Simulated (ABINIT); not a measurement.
# CsCu2I3 (Cmcm): changed settings of a GW run in ABINIT

What do changed inputs do to GW on CsCu2I3 (Cmcm)?

Method: LDA and many-body steps on it, plane waves, in ABINIT 10.8.3.

### 1. Starting point

Symmetry: Cmcm, No. 63, orthorhombic system. Conventional cell: a = 10.548 Å, b = 13.172 Å, c = 6.097 Å, α = 90.00°, β = 90.00°, γ = 90.00°. Cs has 10 I at 3.88 to 4.47 Å nearest. Cu has 4 I at 2.60 to 2.70 Å nearest. Nearest to I lie 4 Cu at 2.70 Å and 2 Cs at 4.09 Å. Nearest to I lie 2 Cu at 2.60 Å and 4 Cs at 3.88 to 4.47 Å. Farther neighbours and most contacts between anions are not listed.

The cell and positions come from the Crystallography Open Database and are kept as given unless a step says otherwise. Spin-orbit coupling is left out unless a step names it.

### 2. Screening, 2×2×2 mesh, 163 bands, screening to 98 eV

This step: ABINIT 10.8.3; RPA screening on LDA, plane waves, norm-conserving pseudopotentials.

The RPA dielectric matrix is built and inverted for each q.

run.abi

```
acell 3*1.0 Angstrom
rprim 
  5.273950000000 -6.586250000000 0.000000000000
  5.273950000000 6.586250000000 0.000000000000
  0.000000000000 0.000000000000 6.097180000000
ntypat 3
znucl 55 29 53
natom 12
typat 1 1 2 2 2 2 3 3 3 3 3 3
xred 
  0.327800000000 0.672200000000 0.250000000000
  0.672200000000 0.327800000000 0.750000000000
  0.851000000000 0.851000000000 0.000000000000
  0.149000000000 0.149000000000 0.500000000000
  0.149000000000 0.149000000000 0.000000000000
  0.851000000000 0.851000000000 0.500000000000
  0.879600000000 0.120400000000 0.250000000000
  0.120400000000 0.879600000000 0.750000000000
  0.836000000000 0.598000000000 0.250000000000
  0.164000000000 0.402000000000 0.750000000000
  0.598000000000 0.836000000000 0.750000000000
  0.402000000000 0.164000000000 0.250000000000
pp_dirpath "pseudos"
pseudos "Cs.upf, Cu.upf, I.upf"
ecut 38
ngkpt 2 2 2
nshiftk 1
shiftk 0 0 0
kptopt 1
chksymbreak 0
istwfk *1
occopt 1
irdwfk 1
optdriver 3
nband 163
ecuteps 3.6
inclvkb 2
awtr 1
symchi 1
indata_prefix "in"
outdata_prefix "out"
tmpdata_prefix "tmp"
```

The run is started by

```sh
OMP_NUM_THREADS=1 mpirun -n 4 abinit run.abi > log
```

Output:

```text
.Version 10.8.3 of ABINIT. v10.8.2 released Aug 2026.

 Symmetries : space group Cm c m (# 63); Bravais oC (1-face-center ortho.)
[... echo of the input left out ...]
== DATASET  1 ==================================================================
-   mpi_nproc: 4, omp_nthreads: 1 (-1 if OMP is not activated)

--- !DatasetInfo
iteration_state: {dtset: 1, }
dimensions: {natom: 12, nkpt: 6, mband: 163, nsppol: 1, nspinor: 1, nspden: 1, mpw: 32052, }
cutoff_energies: {ecut:  38.0, pawecutdg:  -1.0, }
electrons: {nelect:   1.36000000E+02, charge:   0.00000000E+00, occopt:   1.00000000E+00, tsmear:   1.00000000E-02, }

 SCREENING: Calculation of the susceptibility and dielectric matrices

 Based on a program developped by R.W. Godby, V. Olevano, G. Onida, and L. Reining.
 Incorporated in ABINIT by V. Olevano, G.-M. Rignanese, and M. Torrent.
.Using double precision arithmetic ; gwpc =  8

[... cell and pseudopotentials left out ...]
--------------------------------------------------------------------------------

 ==== K-mesh for the wavefunctions ====
 Number of points in the irreducible wedge :     6
[... list of points left out ...]
 Together with  8 symmetry operations and time-reversal symmetry
 yields     8 points in the full Brillouin Zone.

 ==== Q-mesh for the screening function ====
 Number of points in the irreducible wedge :     6
[... list of points left out ...]
 Together with  8 symmetry operations and time-reversal symmetry
 yields     8 points in the full Brillouin Zone.

 setmesh: FFT mesh size selected  =    64x   64x   48
          total number of points  =       196608

 vcoul_init : cutoff-mode = AUXILIARY_FUNCTION
 q-points for optical limit:   1
     1)      0.000010    0.000020    0.000030

- screening: taking advantage of time-reversal symmetry
- Maximum band index for partially occupied states nbvw = 68
- Remaining bands to be divided among processors   nbcw = 95
- Number of bands treated by each node ~23

 Number of electrons calculated from density =  136.0000; Expected =  136.0000
 average of density, n =  0.047578
 r_s =    1.7120
 omega_plasma =   21.0407 [eV]

 calculating chi0 at frequencies [eV] :
  1    0.000000E+00    0.000000E+00
  2    0.000000E+00    2.104070E+01

--------------------------------------------------------------------------------
  q-point number  1        q = ( 0.000000, 0.000000, 0.000000) [r.l.u.]
--------------------------------------------------------------------------------
[... chi0 elements left out ...]
 For q-point:  0.000010 0.000020 0.000030
  dielectric constant =   4.7973
  dielectric constant without local fields =   5.5746

  Average fulfillment of the sum rule on Im[epsilon] for q-point    1 :     32.74  [%]
[... wings left out ...]
  q-point number  2        q = ( 0.500000, 0.000000, 0.000000) [r.l.u.]
--------------------------------------------------------------------------------
[... chi0 elements left out ...]
  Average fulfillment of the sum rule on Im[epsilon] for q-point    2 :     38.81  [%]

 [... 4 further q-points ...]
```

The job ended after 16 min (4 MPI ranks of Arm Neoverse V1, shared host; peak memory 11 GiB; 65 min of CPU time).

This step gave:

```yaml
eps_infinity_with_local_fields_on_this_mesh_along_the_program_s_q_direction: 4.797
the_same_without_local_fields: 5.575
plasma_frequency: 21.04 eV
plane_waves_in_the_screening_matrix: 923
```

Local fields lower ε∞ by 14 %. On a Γ-centred mesh this coarse the value itself is usually too large, while a short band sum pulls it down.

### 3. Base

The self-energy is evaluated for the states that the input lists, and the levels follow from it, in one-shot runs by the linearised quasiparticle equation.

This step: G0W0 on LDA, plane waves, norm-conserving pseudopotentials.

Edit run.abi of step 2 so:

```diff
@@ -33,8 +33,15 @@
 irdwfk 1
-optdriver 3
+optdriver 4
 nband 163
+gwcalctyp 0
+ecutsigx 38
+symsigma 1
+nkptgw 1
+kptgw 
+  0.0000000000 0.0000000000 0.0000000000
+bdgw 
+  67 70
 ecuteps 3.6
-inclvkb 2
-awtr 1
-symchi 1
+irdscr 1
+ppmodel 1
 indata_prefix "in"
```

Output:

```text
.Version 10.8.3 of ABINIT. v10.8.2 released Aug 2026.

 Symmetries : space group Cm c m (# 63); Bravais oC (1-face-center ortho.)
[... echo of the input left out ...]
== DATASET  1 ==================================================================
-   mpi_nproc: 4, omp_nthreads: 1 (-1 if OMP is not activated)

--- !DatasetInfo
iteration_state: {dtset: 1, }
dimensions: {natom: 12, nkpt: 6, mband: 163, nsppol: 1, nspinor: 1, nspden: 1, mpw: 32052, }
cutoff_energies: {ecut:  38.0, pawecutdg:  -1.0, }
electrons: {nelect:   1.36000000E+02, charge:   0.00000000E+00, occopt:   1.00000000E+00, tsmear:   1.00000000E-02, }

 SIGMA: Calculation of the GW corrections

 Based on a program developped by R.W. Godby, V. Olevano, G. Onida, and L. Reining.
 Incorporated in ABINIT by V. Olevano, G.-M. Rignanese, and M. Torrent.
.Using double precision arithmetic ; gwpc =  8

[... cell and pseudopotentials left out ...]
--------------------------------------------------------------------------------

 ==== K-mesh for the wavefunctions ====
 Number of points in the irreducible wedge :     6
[... list of points left out ...]
 Together with  8 symmetry operations and time-reversal symmetry
 yields     8 points in the full Brillouin Zone.

 ==== Q-mesh for screening function ====
 Number of points in the irreducible wedge :     6
[... list of points left out ...]
 Together with  8 symmetry operations and time-reversal symmetry
 yields     8 points in the full Brillouin Zone.

 vcoul_init : cutoff-mode = AUXILIARY_FUNCTION
 q-points for optical limit:   1
     1)      0.000010    0.000020    0.000030
 setmesh: FFT mesh size selected  =    90x   90x   64
          total number of points  =       518400

 Number of electrons calculated from density =  136.0000; Expected =  136.0000
 average of density, n =  0.047578
 r_s =    1.7120
 omega_plasma =   21.0407 [eV]

 === KS Band Gaps ===
  >>>> For spin  1
   Minimum direct gap =   1.7480 [eV], located at k-point      :   0.0000  0.0000  0.0000
   Fundamental gap    =   1.7480 [eV], Top of valence bands at :   0.0000  0.0000  0.0000
                                       Bottom of conduction at :   0.0000  0.0000  0.0000
 SIGMA fundamental parameters:
 PLASMON POLE MODEL  1
 number of plane-waves for SigmaX                31935
 number of plane-waves for SigmaC and W            923
 number of plane-waves for wavefunctions         31935
 number of bands                                   163
 number of independent spin polarizations            1
 number of spinorial components                      1
 number of k-points in IBZ                           6
 number of q-points in IBZ                           6
 number of symmetry operations                       8
 number of k-points in BZ                            8
 number of q-points in BZ                            8
 number of frequencies for dSigma/dE                 9
 frequency step for dSigma/dE [eV]                0.25
 number of omega for Sigma on real axis              0
 max omega for Sigma on real axis  [eV]           0.00
 zcut for avoiding poles [eV]                     0.10

 EPSILON^-1 parameters (SCR file):
 dimension of the eps^-1 matrix on file            923
 dimension of the eps^-1 matrix used               923
 number of plane-waves for wavefunctions         31935
 number of bands                                   163
 number of q-points in IBZ                           6
 number of frequencies                               2
 number of real frequencies                          1
 number of imag frequencies                          1

 matrix elements of self-energy operator (all in [eV])

 Perturbative Calculation

--- !SelfEnergy_ee
iteration_state: {dtset: 1, }
kpoint     : [   0.000,    0.000,    0.000, ]
spin       : 1
KS_gap     :    1.748
QP_gap     :    3.390
Delta_QP_KS:    1.642
data: !SigmaeeData |
     Band     E0 <VxcDFT>   SigX SigC(E0)      Z dSigC/dE  Sig(E)    E-E0       E
       67   2.599 -23.043 -28.383   4.999   0.734  -0.362 -23.293  -0.250   2.349
       68   2.788 -22.685 -27.770   4.829   0.739  -0.353 -22.874  -0.189   2.599
       69   4.536  -8.974  -4.707  -2.521   0.832  -0.201  -7.521   1.453   5.989
       70   5.669 -10.077  -6.407  -2.196   0.826  -0.211  -8.860   1.217   6.885

== END DATASET(S) ==============================================================
================================================================================

 -outvars: echo values of variables after computation  --------
           etotal      0.0000000000E+00
            nband         163
             nkpt           6
          spgroup          63
 [... the other variables as echoed above ...]

 Calculation completed.
```

It took 53 s on 4 MPI ranks; peak memory 5.9 GiB.

This step gave:

- G0W0 gap on the points computed: 3.390 eV
- starting gap on the mesh: 1.748 eV
- k of the valence top: 0, 0, 0
- k of the conduction bottom: 0, 0, 0
- Z at the valence top: 0.739
- Z at the conduction bottom: 0.832
- least direct G0W0 gap on the computed points: 3.390 eV

The gap on the mesh goes from 1.75 eV to 3.39 eV, a correction of +1.64 eV.

### 4. Smaller part of the screening matrix

Edit run.abi of step 3 so:

```diff
@@ -43,3 +43,3 @@
   67 70
-ecuteps 3.6
+ecuteps 0.9
 irdscr 1
```

Output:

```text
.Version 10.8.3 of ABINIT. v10.8.2 released Aug 2026.

 Symmetries : space group Cm c m (# 63); Bravais oC (1-face-center ortho.)
[... echo of the input left out ...]
== DATASET  1 ==================================================================
-   mpi_nproc: 4, omp_nthreads: 1 (-1 if OMP is not activated)

--- !DatasetInfo
iteration_state: {dtset: 1, }
dimensions: {natom: 12, nkpt: 6, mband: 163, nsppol: 1, nspinor: 1, nspden: 1, mpw: 32052, }
cutoff_energies: {ecut:  38.0, pawecutdg:  -1.0, }
electrons: {nelect:   1.36000000E+02, charge:   0.00000000E+00, occopt:   1.00000000E+00, tsmear:   1.00000000E-02, }

 SIGMA: Calculation of the GW corrections

 Based on a program developped by R.W. Godby, V. Olevano, G. Onida, and L. Reining.
 Incorporated in ABINIT by V. Olevano, G.-M. Rignanese, and M. Torrent.
.Using double precision arithmetic ; gwpc =  8

[... cell and pseudopotentials left out ...]
--------------------------------------------------------------------------------

 ==== K-mesh for the wavefunctions ====
 Number of points in the irreducible wedge :     6
[... list of points left out ...]
 Together with  8 symmetry operations and time-reversal symmetry
 yields     8 points in the full Brillouin Zone.

 ==== Q-mesh for screening function ====
 Number of points in the irreducible wedge :     6
[... list of points left out ...]
 Together with  8 symmetry operations and time-reversal symmetry
 yields     8 points in the full Brillouin Zone.

 vcoul_init : cutoff-mode = AUXILIARY_FUNCTION
 q-points for optical limit:   1
     1)      0.000010    0.000020    0.000030
 setmesh: FFT mesh size selected  =    90x   90x   64
          total number of points  =       518400

 Number of electrons calculated from density =  136.0000; Expected =  136.0000
[...]
number of k-points in IBZ                           6
 number of q-points in IBZ                           6
 number of symmetry operations                       8
 number of k-points in BZ                            8
 number of q-points in BZ                            8
 number of frequencies for dSigma/dE                 9
 frequency step for dSigma/dE [eV]                0.25
 number of omega for Sigma on real axis              0
 max omega for Sigma on real axis  [eV]           0.00
 zcut for avoiding poles [eV]                     0.10

 EPSILON^-1 parameters (SCR file):
 dimension of the eps^-1 matrix on file            923
 dimension of the eps^-1 matrix used               117
 number of plane-waves for wavefunctions         31935
 number of bands                                   163
 number of q-points in IBZ                           6
 number of frequencies                               2
 number of real frequencies                          1
 number of imag frequencies                          1

 matrix elements of self-energy operator (all in [eV])

 Perturbative Calculation

--- !SelfEnergy_ee
iteration_state: {dtset: 1, }
kpoint     : [   0.000,    0.000,    0.000, ]
spin       : 1
KS_gap     :    1.748
QP_gap     :    4.350
Delta_QP_KS:    2.602
data: !SigmaeeData |
     Band     E0 <VxcDFT>   SigX SigC(E0)      Z dSigC/dE  Sig(E)    E-E0       E
       67   2.599 -23.043 -28.383   3.628   0.788  -0.269 -24.392  -1.349   1.250
       68   2.788 -22.685 -27.770   3.538   0.791  -0.265 -23.908  -1.223   1.565
       69   4.536  -8.974  -4.707  -2.617   0.836  -0.196  -7.595   1.379   5.915
       70   5.669 -10.077  -6.407  -2.437   0.834  -0.199  -9.049   1.028   6.696

== END DATASET(S) ==============================================================
================================================================================

 -outvars: echo values of variables after computation  --------
           etotal      0.0000000000E+00
            nband         163
             nkpt           6
          spgroup          63
 [... the other variables as echoed above ...]

 Calculation completed.
```

Elapsed: 12 s, on 4 MPI ranks; peak memory 4.7 GiB; 49 s of CPU time.

This step gave:

```
G0W0 gap on the points computed              : 4.35 eV
starting gap on the mesh                     : 1.748 eV
k of the valence top                         : 0, 0, 0
k of the conduction bottom                   : 0, 0, 0
Z at the valence top                         : 0.791
Z at the conduction bottom                   : 0.836
least direct G0W0 gap on the computed points : 4.35 eV
```

### 5. A keyword of another program

Edit run.abi of step 4 so:

```diff
@@ -43,5 +43,6 @@
   67 70
-ecuteps 0.9
+ecuteps 3.6
 irdscr 1
 ppmodel 1
+ecut_chi 100
 indata_prefix "in"
```

Output:

```text
.Version 10.8.3 of ABINIT. v10.8.2 released Aug 2026.

 Symmetries : space group Cm c m (# 63); Bravais oC (1-face-center ortho.)
================================================================================
 Values of the parameters that define the memory need of the present run
     intxc =       0    ionmov =       0      iscf =       7    lmnmax =       8
     lnmax =       8     mgfft =      90  mpssoang =       4    mqgrid =    4318
     natom =      12  nloc_mem =       1    nspden =       1   nspinor =       1
    nsppol =       1      nsym =       8    n1xccc =    2501    ntypat =       3
    occopt =       1   xclevel =       1
-    mband =         163        mffmem =           1         mkmem =           2
       mpw =       32052          nfft =      518400          nkpt =           6
================================================================================
  Rough estimation (10% accuracy) of disk space for files :
================================================================================

--------------------------------------------------------------------------------
------------- Echo of variables that govern the present computation ------------
--------------------------------------------------------------------------------
 -outvars: echo values of preprocessed input variables --------
            acell      1.8897261259E+00  1.8897261259E+00  1.8897261259E+00 Bohr

             bdgw          67      70
      chksymbreak           0
             ecut      3.80000000E+01 Hartree
          ecuteps      3.60000000E+00 Hartree
         ecutsigx      3.80000000E+01 Hartree
          ecutwfn      3.80000000E+01 Hartree
-          fftalg         312
           irdscr           1
           irdwfk           1

              ixc       -1012
[...]
npwsigx       31935
           npwwfn       31935
             nsym           8
           ntypat           3
              occ      2.000000  2.000000  2.000000  2.000000  2.000000  2.000000
                       2.000000  2.000000  2.000000  2.000000  2.000000  2.000000
                       2.000000  2.000000  2.000000  2.000000  2.000000  2.000000
                       2.000000  2.000000  2.000000  2.000000  2.000000  2.000000
[...]
2.000000  2.000000  2.000000  2.000000  2.000000  2.000000
   [... 17 further rows ...]
                       0.000000  0.000000  0.000000  0.000000  0.000000  0.000000
                       0.000000
        optdriver           4
            rprim      5.2739500000E+00 -6.5862500000E+00  0.0000000000E+00
[...]
spgroup          63

             xred      3.2780000000E-01  6.7220000000E-01  2.5000000000E-01
[...]
5.9800000000E-01  8.3600000000E-01  7.5000000000E-01
                       4.0200000000E-01  1.6400000000E-01  2.5000000000E-01
            znucl       55.00000   29.00000   53.00000

================================================================================

 chkinp: Checking input parameters for consistency.

--- !ERROR
message: |
    Found token: `ECUT_CHI` in the input file.
    This name is not one of the registered input variable names (see
    Action: check your input file. Perhaps you mistyped the input variable,
    or specified "img", although this was not permitted for this input variable.

--- !ERROR
message: |
    Found token: `ECUT_CHI` in the input file.
    This name is not one of the registered input variable names (see
    Action: check your input file. Perhaps you mistyped the input variable,
    or specified "img", although this was not permitted for this input variable.

--- from the log ---
Found token: `ECUT_CHI` in the input file.
    This name is not one of the registered input variable names (see
    Action: check your input file. Perhaps you mistyped the input variable,
    or specified "img", although this was not permitted for this input variable.
```

Wall time 0.87 s (4 MPI ranks); peak memory 0.05 GiB.

The run stopped with an error after 0.87 s.

The program's words: Found token: `ECUT_CHI` in the input file. This name is not one of the registered input variable names (see Action: check your input file. Perhaps you mistyped the input variable, or specified "img", although this was not permitted for this input variable.

The fault put into this input: a keyword of another program.

### 6. Side by side

Times are wall times on 4 MPI ranks of Arm Neoverse V1, shared host, good to a factor of about two. A run's time includes the screening step that it read.

```csv
run,mesh,bands,screening cutoff (eV),DFT gap (eV),gap on the mesh (eV),direct (eV),ε∞ used,time
base,2×2×2,163,98,1.748,3.390,3.390,4.80,17 min
smaller part of the screening matrix,2×2×2,163,24.5,1.748,4.350,4.350,4.80,16 min
```

### 7. Results

| Property | Result |
| --- | --- |
| base | 3.390 eV |
| smaller part of the screening matrix | 4.350 eV |
| known limits | not at the basis limit; d shell near the gap, gap tends to lie low; no spin-orbit coupling; coarse k mesh |

Smaller part of the screening matrix: +0.960 eV against base (keys changed: ecuteps). Bands and cutoff are finite, so the gap is not at the basis limit. The miss can reach some tenths of an eV and take either sign; the mesh is an error of its own. In the G0W0 runs levels were corrected at 1 k point alone, so a gap called «on the mesh» is the least over those, and an edge elsewhere would be missed. The 2×2×2 mesh is coarse for this cell, which bears on the long-range parts of exchange and screening. A d shell, filled or nearly so, lies near the gap. One-shot GW converges very slowly in bands there, not always from below, and on a semilocal start the gap tends to come out low; starts rich in exact exchange can overshoot instead. The many-body steps are scalar-relativistic: spin-orbit coupling is not in them.

[Paths, hosts, dates, memory and timing lines, banners, echoed tables and standing remarks are left out of the program output.]

[Logs are printed without paths, hosts, clocks, repeated set-up lines and the standing remarks that a program may print on its own settings, such as how far it seeks lower states.]

[Runs of the session that timed out or met a known fault of the program may be left out.]

[Hosts, paths, dates, database ids (printed as entryN), source tags and the programs' standing remarks are cut or masked in the printed files.]

[G0W0 gaps are taken among the corrected bands and points alone; a level outside them can change the order at an edge.]

[Where the unnamed code stands beside ABINIT at settings called matched, ABINIT's density can come from a denser mesh and the files from another edition; pairs whose starting gaps differed by over 0.03 eV were left out, so agreement reads better than it is.]
